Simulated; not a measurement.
**Al_C-Si_C (−1) in a 128-atom cell of C (Fd-3m)**

How does the lattice of C (Fd-3m) respond to Al_C-Si_C at charge −1, and which states lie at the filling edge? The model is a cell of 128 host atoms with 2 C taken out and 1 Al and 1 Si put in.

Program: an electronic-structure code. Level of theory: plane-wave PAW DFT, PBEsol; relaxation and single points of a defect supercell at fixed charge in a uniform background. Results are calculated unless marked as measured.

## Step 1: The starting structure

The cell holds 128 atoms: 126 C, 1 Si and 1 Al. Its edges and angles: a = 10.052 Å, b = 10.052 Å, c = 10.052 Å, α = 60.0°, β = 60.0°, γ = 60.0°. It derives from C (space group Fd-3m). Nearest the centre at fractional (0.406, 0.531, 0.531): Si54 at 0.77 Å, Al85 at 0.77 Å, C55 at 1.94 Å, C53 at 1.94 Å, C84 at 1.94 Å, C86 at 1.94 Å, C78 at 1.94 Å, C61 at 1.94 Å. The cell carries charge −1.

Known beforehand: the electronic dielectric constant, 5.87, and the static one, 5.87, from a response run on this crystal (DFPT, PBEsol) at that run's own cell.

The cell's shortest repeat is 10.1 Å.

## Step 2: Geometry, PBEsol

Random displacements of about 0.05 Å break the site symmetry at the start, so that the relaxation can reach a distorted minimum if there is one. Forces are taken at one point at (¼, ¼, ¼). The cell holds 1 electron more than the neutral one, with a uniform background that keeps it neutral on the whole.

Input file qm1.relax/input.yaml:

```yaml
crystal:
  lattice:
    - [0.0, 7.10752372, 7.10752372]
    - [7.10752372, 0.0, 7.10752372]
    - [7.10752372, 7.10752372, 0.0]
  atoms:
    - { symbol: C, position: [0.0, 0.0, 0.0] }
    - { symbol: C, position: [0.0625, 0.0625, 0.0625] }
[... 19 atom lines left out ...]
    - { symbol: C, position: [0.0625, 0.5625, 0.5625] }
    - { symbol: C, position: [0.0, 0.5, 0.75] }
    - { symbol: C, position: [0.0625, 0.5625, 0.8125] }
[... 4 atom lines left out ...]
    - { symbol: C, position: [0.0, 0.75, 0.5] }
    - { symbol: C, position: [0.0625, 0.8125, 0.5625] }
    - { symbol: C, position: [0.0, 0.75, 0.75] }
[... 3 atom lines left out ...]
    - { symbol: C, position: [0.25, 0.0, 0.25] }
[... 1 atom line left out ...]
    - { symbol: C, position: [0.25, 0.0, 0.5] }
[... 3 atom lines left out ...]
    - { symbol: C, position: [0.25, 0.25, 0.0] }
[... 4 atom lines left out ...]
    - { symbol: C, position: [0.3125, 0.3125, 0.5625] }
    - { symbol: C, position: [0.25, 0.25, 0.75] }
    - { symbol: C, position: [0.3125, 0.3125, 0.8125] }
    - { symbol: C, position: [0.25, 0.5, 0.0] }
[... 2 atom lines left out ...]
    - { symbol: C, position: [0.3125, 0.5625, 0.3125] }
    - { symbol: C, position: [0.25, 0.5, 0.5] }
    - { symbol: Si, position: [0.3125, 0.5625, 0.5625] }
    - { symbol: C, position: [0.25, 0.5, 0.75] }
    - { symbol: C, position: [0.3125, 0.5625, 0.8125] }
[... 2 atom lines left out ...]
    - { symbol: C, position: [0.25, 0.75, 0.25] }
    - { symbol: C, position: [0.3125, 0.8125, 0.3125] }
    - { symbol: C, position: [0.25, 0.75, 0.5] }
    - { symbol: C, position: [0.3125, 0.8125, 0.5625] }
    - { symbol: C, position: [0.25, 0.75, 0.75] }
[... 8 atom lines left out ...]
    - { symbol: C, position: [0.5625, 0.0625, 0.8125] }
[... 3 atom lines left out ...]
    - { symbol: C, position: [0.5625, 0.3125, 0.3125] }
    - { symbol: C, position: [0.5, 0.25, 0.5] }
    - { symbol: C, position: [0.5625, 0.3125, 0.5625] }
    - { symbol: C, position: [0.5, 0.25, 0.75] }
    - { symbol: C, position: [0.5625, 0.3125, 0.8125] }
[... 2 atom lines left out ...]
    - { symbol: C, position: [0.5, 0.5, 0.25] }
    - { symbol: C, position: [0.5625, 0.5625, 0.3125] }
    - { symbol: Al, position: [0.5, 0.5, 0.5] }
    - { symbol: C, position: [0.5625, 0.5625, 0.5625] }
    - { symbol: C, position: [0.5, 0.5, 0.75] }
    - { symbol: C, position: [0.5625, 0.5625, 0.8125] }
[... 2 atom lines left out ...]
    - { symbol: C, position: [0.5, 0.75, 0.25] }
    - { symbol: C, position: [0.5625, 0.8125, 0.3125] }
    - { symbol: C, position: [0.5, 0.75, 0.5] }
    - { symbol: C, position: [0.5625, 0.8125, 0.5625] }
[... 13 atom lines left out ...]
    - { symbol: C, position: [0.8125, 0.3125, 0.3125] }
    - { symbol: C, position: [0.75, 0.25, 0.5] }
    - { symbol: C, position: [0.8125, 0.3125, 0.5625] }
[... 4 atom lines left out ...]
    - { symbol: C, position: [0.75, 0.5, 0.25] }
    - { symbol: C, position: [0.8125, 0.5625, 0.3125] }
    - { symbol: C, position: [0.75, 0.5, 0.5] }
[... 10 atom lines left out ...]
    - { symbol: C, position: [0.8125, 0.8125, 0.8125] }
  host:
    repeats: [4, 4, 4]
    atoms:
      - { symbol: C, position: [0.0, 0.0, 0.0] }
      - { symbol: C, position: [0.25, 0.25, 0.25] }
total_charge: -1
basis:
  ecutwfc: 420
  xc_grid: 2
hamiltonian:
  xc: pbesol
  pseudopotentials: { kind: paw, paw: { folder: soft_1 }, xc_functional: pbe }
kpoints:
  mp_grid: { grid: [1, 1, 1], shift: [0.25, 0.25, 0.25] }
scf:
  occupations: { method: fixed }
  max_iter: 60
output:
  forces: true
  charged_corrections:
    epsilon: 5.87
    static_epsilon: 5.87
    defect_position: [0.40625, 0.53125, 0.53125]
relax:
  f_tol: 0.02
  max_steps: 80
  random_displacement: { amplitude: 0.05, seed: 2720 }
checkpoint:
  write: "../qm1.relax.run"
  compress: false
  write_wavefunctions: true
  write_every: 100000
```

Run with:

```console
$ dft run input.yaml --threads 4 --pin off --max-ram 7536MiB --backend cpu --events-out ev --progress --plain --runs-dir out
```

Numbers of over 12 decimals in the logs are rounded to 6 here.

What it wrote:

```text
[... repeated set-up lines and file paths are left out, and long positions are rounded to six places ...]
Engine: dft, aarch64-unknown-linux-gnu
Pseudopotentials: kind: paw
Pseudopotential: C, paw, valence charge 4, recommended cutoff 420 eV (normal), soft_1/C.paw
Pseudopotential: Si, paw, valence charge 4, recommended cutoff 420 eV (normal), soft_1/Si.paw
Pseudopotential: Al, paw, valence charge 3, recommended cutoff 420 eV (normal), soft_1/Al.paw
Functional definition: PBEsol
  exchange = pbesol_x
  correlation = pbesol_c
Crystal: 128 atoms, lattice volume = 718.100 Å³
Basis set: ecut = 420 eV, 14163 PW (Γ), exchange–correlation on 144×144×144 points (8 copies of the dense FFT grid, shifted against one another)
Bands: 384, of which v1, the nominal top of the filled ones, is band 256 counted from 1 (255 counted from 0)
Symmetry: 1 space group operations
k-points: 1
Non-local potential: C, projectors of the file, l = 0: 2, l = 1: 2, l = 2: 1
Non-local potential: Si, projectors of the file, l = 0: 2, l = 1: 2, l = 2: 1
Non-local potential: Al, projectors of the file, l = 0: 2, l = 1: 2, l = 2: 1
PAW form: soft (Blöchl's): semilocal exchange-correlation on the pseudo side does not see the compensation charge
PAW frozen core: C, regenerated for the run's functional, and the local potential with it (the file was generated under x = pbe(κ = 0.804, μ = 0.219515), c = pbe(β = 0.066725))
PAW frozen core: Si, regenerated for the run's functional, and the local potential with it (the file was generated under x = pbe(κ = 0.804, μ = 0.219515), c = pbe(β = 0.066725))
PAW frozen core: Al, regenerated for the run's functional, and the local potential with it (the file was generated under x = pbe(κ = 0.804, μ = 0.219515), c = pbe(β = 0.066725))
PAW one-centre angular grid: C, 110 points (default); XC on 64 Gauss nodes
PAW one-centre angular grid: Si, 110 points (default); XC on 64 Gauss nodes
PAW one-centre angular grid: Al, 110 points (default); XC on 64 Gauss nodes
Initial density: superposition of atomic densities (chi_scale 0.1, normalization cell, long waves kept (reshape's long-wave potential 0.29 eV rms))
Initial wavefunctions: pseudopotential atomic-orbital guess
Functional: x = pbesol(κ = 0.804, μ = 0.123457), c = pbesol(β = 0.046)
SCF iter   1: F=—  HF=-32222.561947 eV  |F-HF|=—  |Δ(HF+E_count)|=         —  Δρ=1.49e-1  dr2=1.45e2  ethr=3.10e-3  ⟨swp⟩=6.0  Hψ=1303  notcnv=0  defer=126
preconditioner: auto → Resta (q_TF=auto, 2.579 Å⁻¹)  ε∞=4.4  [insulator: Δε(μ)=2.236 eV  Ē_g=17.128 eV  n_scr=180 (ndim 8)  ℏωp=31.4 eV  f_vac=0.000  ε∞_Penn≈4.4]
SCF iter   2: F=—  HF=-32183.876922 eV  |F-HF|=—  |Δ(HF+E_count)|=    3.87e1  Δρ=7.84e-2  dr2=3.58e1  ethr=3.10e-3  ⟨swp⟩=4.0  Hψ=660  notcnv=0  defer=125
SCF iter   3: F=—  HF=-32170.643331 eV  |F-HF|=—  |Δ(HF+E_count)|=    1.32e1  Δρ=1.06e-2  dr2=6.23e-1  ethr=3.10e-3  ⟨swp⟩=3.0  Hψ=663  notcnv=0  defer=123
SCF iter   4: F=—  HF=-32170.617493 eV  |F-HF|=—  |Δ(HF+E_count)|=   2.58e-2  Δρ=3.12e-3  dr2=3.66e-2  ethr=1.22e-4  ⟨swp⟩=4.0  Hψ=651  notcnv=0  defer=126
SCF iter   5: F=—  HF=-32170.637868 eV  |F-HF|=—  |Δ(HF+E_count)|=   2.04e-2  Δρ=6.87e-4  dr2=2.28e-3  ethr=7.15e-6  ⟨swp⟩=3.0  Hψ=457  notcnv=0  defer=126
SCF iter   6: F=—  HF=-32170.638165 eV  |F-HF|=—  |Δ(HF+E_count)|=   2.97e-4  Δρ=1.48e-4  dr2=9.98e-5  ethr=4.46e-7  ⟨swp⟩=2.0  Hψ=520  notcnv=0  defer=126
SCF iter   7: F=-32170.638194 eV  HF=-32170.638193 eV  |F-HF|=9.79e-7  |Δ(HF+E_count)|=   2.78e-5  Δρ=3.46e-5  dr2=4.27e-6  ethr=1.95e-9  ⟨swp⟩=5.0  Hψ=1030  notcnv=0
SCF 1 converged in 7 iterations: F = -32170.638194 eV  dr2 = 4.27e-6
  greatest PAW one-centre occupation: 0.849 electrons in one spin orbital (limit 2), on the Si atom at site 53 (counted from 0), in its partial waves of l = 0
relax step   1: F+E_penalty+E_count = -32170.63819387 eV  Δ(F+E_penalty+E_count) = +0.000e0 eV  max|allowed force component| = 1.669e1 eV/Å  Δτ_max = 0.0000 Å  (7 SCF iters, dr2 threshold 1.00e-5 eV, accepted)
[... the SCF cycles and remarks between the steps are left out from here to the last step ...]
relax step   2: F+E_penalty+E_count = -32187.56978250 eV  Δ(F+E_penalty+E_count) = -1.693e1 eV  max|allowed force component| = 5.361e0 eV/Å  Δτ_max = 0.1639 Å  (5 SCF iters, dr2 threshold 1.00e-4 eV, accepted)
relax step   3: F+E_penalty+E_count = -32191.51461749 eV  Δ(F+E_penalty+E_count) = -3.945e0 eV  max|allowed force component| = 2.049e0 eV/Å  Δτ_max = 0.1946 Å  (5 SCF iters, dr2 threshold 1.00e-4 eV, accepted)
relax step   4: F+E_penalty+E_count = -32191.74047202 eV  Δ(F+E_penalty+E_count) = -2.259e-1 eV  max|allowed force component| = 4.148e-1 eV/Å  Δτ_max = 0.1164 Å  (5 SCF iters, dr2 threshold 1.00e-4 eV, accepted)
relax step   5: F+E_penalty+E_count = -32191.75947747 eV  Δ(F+E_penalty+E_count) = -1.901e-2 eV  max|allowed force component| = 1.322e-1 eV/Å  Δτ_max = 0.0463 Å  (4 SCF iters, dr2 threshold 1.08e-5 eV, accepted)
relax step   6: F+E_penalty+E_count = -32191.76125691 eV  Δ(F+E_penalty+E_count) = -1.779e-3 eV  max|allowed force component| = 7.240e-2 eV/Å  Δτ_max = 0.0166 Å  (4 SCF iters, dr2 threshold 1.09e-6 eV, accepted)
relax step   7: F+E_penalty+E_count = -32191.76263436 eV  Δ(F+E_penalty+E_count) = -1.377e-3 eV  max|allowed force component| = 6.749e-3 eV/Å  Δτ_max = 0.0056 Å  (4 SCF iters, dr2 threshold 5.33e-7 eV, accepted)
iter 1 solved again at ethr=1.64e-11 eV; its pass at ethr=3.10e-3 eV (dr2=8.38e-8 eV) is discarded
SCF iter   1: F=—  HF=-32191.762638 eV  |F-HF|=—  |Δ(HF+E_count)|=         —  Δρ=4.10e-6  dr2=8.37e-8  ethr=1.64e-11  ⟨swp⟩=1.0  Hψ=859  notcnv=0  defer=125
SCF iter   2: F=-32191.762634 eV  HF=-32191.762634 eV  |F-HF|=5.41e-9  |Δ(HF+E_count)|=   3.35e-6  Δρ=2.20e-6  dr2=2.26e-8  ethr=1.64e-11  ⟨swp⟩=4.0  Hψ=872  notcnv=0
SCF 8 converged in 2 iterations: F = -32191.762634 eV  dr2 = 2.26e-8
relax step   8: F+E_penalty+E_count = -32191.76263437 eV  Δ(F+E_penalty+E_count) = -1.587e-8 eV  max|allowed force component| = 6.718e-3 eV/Å  Δτ_max = 0.0000 Å  (2 SCF iters, accepted)
NSCF: frozen V_eff on 1 k-points
the band table was solved once a step of the walk had ended and its energy, with any forces and stress, was formed, with the checks that follow a solve (1749 applications of the Hamiltonian). They found nothing against the state; [...]
SCF converged after 2 iterations
Free energy (F): -32191.762634 eV
Harris-Foulkes:  -32191.762634 eV  (|F-HF|=5.41e-9)
Internal energy: -32191.762634 eV  (E = F + TS)
E sigma→0 (E₀):  -32191.762634 eV
Fermi energy:    16.096189 eV
--- Per-component energies (eV) ---
  E_band       = 2399.508345
  E_kinetic    = 11537.237295
  E_local      = -7115.682364  (includes V_loc(G=0)·N_el)
  E_nonlocal   = 2948.673026
  E_hartree    = 1784.157162
  E_xc         = -6112.257721
  E_vxc        = -7535.808851  (∫ρ·V_xc dr)
  E_paw        = -13073.439809  (= ΣΔE_a)
  E_vpaw       = -1003.227395  (= ΣTr[D̂ρ^β])
  E_aug_tail   = 0.002623  (compensation charges beyond the density's cutoff)
  E_ewald      = -22163.162209
  E_core_change = 2.709361  (= ΣΔE_core)
  E_smearing   = -0.000000  (= −TS)
  E_closure    = 0.000000  (closes the sum)
  E_deformation_potential = -22.164412  (in the stress; not in F)
  Σ components = -32191.762634   (vs F -32191.762634, Δ=0.00e0)
--- Forces (eV/Å), atoms counted from 1 ---
  atom   1  C     -0.00028131     0.00051016     0.00084405
  atom   2  C      0.00024790     0.00003504    -0.00109902
  [... 50 atoms left out ...]
  atom  53  C      0.00133137    -0.00117657    -0.00228396
  atom  54  Si     0.00115727     0.00470219     0.00269912
  atom  55  C     -0.00090485    -0.00507782    -0.00012567
  [... 5 atoms left out ...]
  atom  61  C     -0.00195589     0.00054698    -0.00113425
  [... 16 atoms left out ...]
  atom  78  C      0.00199764     0.00500135     0.00514268
  [... 5 atoms left out ...]
  atom  84  C     -0.00095121     0.00288459     0.00361758
  atom  85  Al    -0.00647641    -0.00477001    -0.00323488
  atom  86  C      0.00027102     0.00368771    -0.00115514
  atom  87  C      0.00278089    -0.00048168    -0.00023932
  [... 5 atoms left out ...]
  atom  93  C      0.00263420    -0.00241513     0.00075800
  [... 35 atoms left out ...]
  max |Σ_I F_I| component: 6.24e-5 eV/Å
--- Charged-cell corrections in eV (Makov–Payne, q = -1.000 e, ε = 5.870) ---
  F (periodic)     = -32191.762634  (uncorrected; the corrections below are reported, never added to it)
  E_corr1          = +0.395605  (monopole, q²α_M/2εL)
  F Makov-Payne    = -32191.367029  (F + E_corr1; no measured alignment; for a localised charge, not one spread in a band: unchecked)
  no potential alignment in this run, which stands beside a crystal: run the host's input off dft write-host-input, and read the two finished runs by dft place-levels (neither reads a slab, a wire or a sheet, whose cell leaves a vacuum)
--- Band table (eV) ---
  k-point 0: bands = ["-7.9724", "-7.1120", "-6.5831", "-6.5514", [... 376 left out ...] "24.5449", "24.5736", "24.6017", "24.6235"]
--- Relaxed structure (8 steps of the walk, 8 accepted, 0 SCFs on fresh bases) ---
  F+E_penalty+E_count = -32191.76263437 eV   max|allowed force component| = 6.718e-3 eV/Å
  atoms:
    - { symbol: C, position: [-0.000529, 0.000280, -0.000293] }
    - { symbol: C, position: [0.062037, 0.062785, 0.062205] }
    [... 50 atoms left out ...]
    - { symbol: C, position: [0.240108, 0.492790, 0.492213] }
    - { symbol: Si, position: [0.304018, 0.565649, 0.565079] }
    - { symbol: C, position: [0.239897, 0.492783, 0.774364] }
    [... 5 atoms left out ...]
    - { symbol: C, position: [0.239894, 0.774929, 0.492216] }
    [... 16 atoms left out ...]
    - { symbol: C, position: [0.572625, 0.276712, 0.575125] }
    [... 5 atoms left out ...]
    - { symbol: C, position: [0.572626, 0.575693, 0.276168] }
    - { symbol: Al, position: [0.548890, 0.483389, 0.482850] }
    - { symbol: C, position: [0.572139, 0.575357, 0.574765] }
    - { symbol: C, position: [0.500577, 0.501517, 0.753800] }
    [... 5 atoms left out ...]
    - { symbol: C, position: [0.500574, 0.754376, 0.500944] }
    [... 35 atoms left out ...]
```

It took 97 s on 4 threads of Arm Neoverse V2, shared host; peak memory 1.9 GiB; 6 min of CPU time.

Step by step:

| step | energy less that of the first step (eV) | largest force component (eV/Å) |
| --- | --- | --- |
| 1 | 0.0000 | 16.6854 |
| 2 | -16.9316 | 5.3610 |
| 3 | -20.8764 | 2.0486 |
| 4 | -21.1023 | 0.4148 |
| 5 | -21.1213 | 0.1322 |
| 6 | -21.1231 | 0.0724 |
| 7 | -21.1244 | 0.0067 |
| 8 | -21.1244 | 0.0067 |

The atoms that moved most (Å, from the sites as typed, ahead of the random displacement, the mean shift of all atoms taken out):

```csv
atom,dx,dy,dz,length
Al85,-0.238,0.229,0.229,0.402
C78,-0.163,0.165,-0.183,0.295
C84,-0.163,-0.183,0.165,0.295
C86,0.180,0.159,0.159,0.288
C55,0.124,0.105,-0.124,0.204
C61,0.124,-0.124,0.105,0.204
C53,-0.105,-0.122,-0.122,0.202
C109,-0.046,0.045,-0.043,0.077
```

The largest force component ends at 0.0067 eV/Å, within the tolerance of 0.02 eV/Å. The energy fell by 21.12 eV, counted from the randomly displaced start.

The atoms nearest to the centre after the run:

| atom | distance (Å) |
| --- | --- |
| Si54 | 0.839 |
| Al85 | 1.171 |
| C55 | 2.129 |
| C53 | 2.132 |
| C61 | 2.133 |
| C86 | 2.198 |
| C78 | 2.206 |
| C84 | 2.210 |

(Continued in part 2 of 2.)

[Logs are printed without paths, hosts, clocks, repeated set-up lines and the standing remarks that a program may print on its own settings, such as how far it seeks lower states.]

[Hosts, paths, dates, database ids (printed as entryN), source tags and the programs' standing remarks are cut or masked in the printed files.]

[A defect's name tells the site on which it was built; relaxed atoms can leave that site.]

[For some hosts the program warned that the k-mesh of the response run may be too coarse for force constants and the static dielectric constant; such warnings are not shown here.]
